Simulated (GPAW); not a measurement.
Consider CuI (P4/nmm).

```
I Cu
1.0
     4.09020    0.00000    0.00000
     0.00000    4.09020    0.00000
     0.00000    0.00000    6.55146
I Cu
2 2
Direct
  0.00000 0.50000 0.74303
  0.50000 0.00000 0.25697
  0.00000 0.00000 0.00000
  0.50000 0.50000 0.00000
```

Absorber: atom 1, with 4 Cu at 2.65 Å (4-fold, site symmetry 4mm). Method: GPAW, LDA, full core hole (charged cell), 8-atom cell with 5.8 Å between holes, 4×4×4 k points, dipole transitions, Gaussian full width 10.6 eV.

**Question.** Where do the maxima of the I K edge fall?

Main maxima up to 27 eV above the zero (height): 8.2 eV (1.07) and 24.0 eV (1.08). A K edge sees empty p states on the absorber. 

The I K spectrum (energy from the lowest empty level; intensity scaled to a mean of 1 over the first 20 eV; polarised curves are means over the symmetry-equivalent atoms):

| E (eV) | isotropic | ε ⊥ c | ε ∥ c |
| --- | --- | --- | --- |
| -2.00 | 0.39 | 0.36 | 0.46 |
| -1.25 | 0.46 | 0.43 | 0.54 |
| -0.50 | 0.54 | 0.51 | 0.62 |
| 0.25 | 0.62 | 0.59 | 0.70 |
| 1.00 | 0.70 | 0.67 | 0.78 |
| 1.75 | 0.78 | 0.74 | 0.85 |
| 2.50 | 0.85 | 0.81 | 0.91 |
| 3.25 | 0.91 | 0.88 | 0.96 |
| 4.00 | 0.96 | 0.94 | 1.00 |
| 4.75 | 1.00 | 0.98 | 1.04 |
| 5.50 | 1.03 | 1.02 | 1.06 |
| 6.25 | 1.05 | 1.04 | 1.07 |
| 7.00 | 1.07 | 1.06 | 1.08 |
| 7.75 | 1.07 | 1.07 | 1.08 |
| 8.50 | 1.07 | 1.07 | 1.08 |
| 9.25 | 1.07 | 1.07 | 1.08 |
| 10.00 | 1.07 | 1.06 | 1.07 |
| 10.75 | 1.06 | 1.06 | 1.07 |
| 11.50 | 1.05 | 1.05 | 1.06 |
| 12.25 | 1.05 | 1.04 | 1.06 |
| 13.00 | 1.04 | 1.04 | 1.05 |
| 13.75 | 1.04 | 1.04 | 1.05 |
| 14.50 | 1.04 | 1.04 | 1.05 |
| 15.25 | 1.04 | 1.04 | 1.05 |
| 16.00 | 1.04 | 1.04 | 1.05 |
| 16.75 | 1.05 | 1.04 | 1.06 |
| 17.50 | 1.05 | 1.05 | 1.06 |
| 18.25 | 1.06 | 1.05 | 1.06 |
| 19.00 | 1.06 | 1.06 | 1.06 |
| 19.75 | 1.06 | 1.06 | 1.06 |
| 20.50 | 1.07 | 1.07 | 1.07 |
| 21.25 | 1.07 | 1.07 | 1.07 |
| 22.00 | 1.07 | 1.08 | 1.06 |
| 22.75 | 1.08 | 1.08 | 1.06 |
| 23.50 | 1.08 | 1.08 | 1.06 |
| 24.25 | 1.08 | 1.09 | 1.06 |
| 25.00 | 1.08 | 1.09 | 1.06 |
| 25.75 | 1.08 | 1.09 | 1.05 |
| 26.50 | 1.07 | 1.09 | 1.05 |
| 27.25 | 1.07 | 1.09 | 1.05 |
| 28.00 | 1.07 | 1.08 | 1.05 |
| 28.75 | 1.07 | 1.08 | 1.05 |
| 29.50 | 1.07 | 1.08 | 1.05 |
| 30.25 | 1.07 | 1.08 | 1.05 |
| 31.00 | 1.06 | 1.07 | 1.05 |
| 31.75 | 1.06 | 1.06 | 1.04 |

The script folds with a Gaussian, whereas the core hole's own line is a Lorentzian, so the onset is too steep and the first peak too high. The holes are only 5.8 Å apart, so the shape is probably not converged with cell size; no larger cell was run here. Lifetime broadening is put in by hand, and intensities beyond about 20 eV depend on it and on the partial waves. The structure is a computed Materials Project entry and may be a hypothetical form.

Run times and hardware (GPAW, LDA, CuI, cutoff 430 eV), all on 4 MPI ranks of AMD EPYC 7R43 (Zen 3), shared host:

| run | atoms | k-mesh | spectrum's k-mesh | empty bands | core hole | wall time |
| --- | --- | --- | --- | --- | --- | --- |
| SCF | 4 | 6×6×4 | – | – | – | 13 s |
| core-level spectrum | 8 | 4×4×4 | 4×4×4 | 133 | FCH | 2 min |

[Banner, clock and machine lines of the logs are left out without a mark of their own.]

[Logs are printed without paths, hosts, clocks, repeated set-up lines and the standing remarks that a program may print on its own settings, such as how far it seeks lower states.]

[Hosts, paths, dates, database ids (printed as entryN), source tags and the programs' standing remarks are cut or masked in the printed files.]

[Lists of maxima count a maximum above −3 eV only where it reaches 4 % of the highest in the window and stands out from its surroundings by 2 % of it (1.5 % where it reaches 55 %); shoulders and weaker maxima are passed over, and of the rest the first, up to two pre-edge ones and the few strongest are named.]
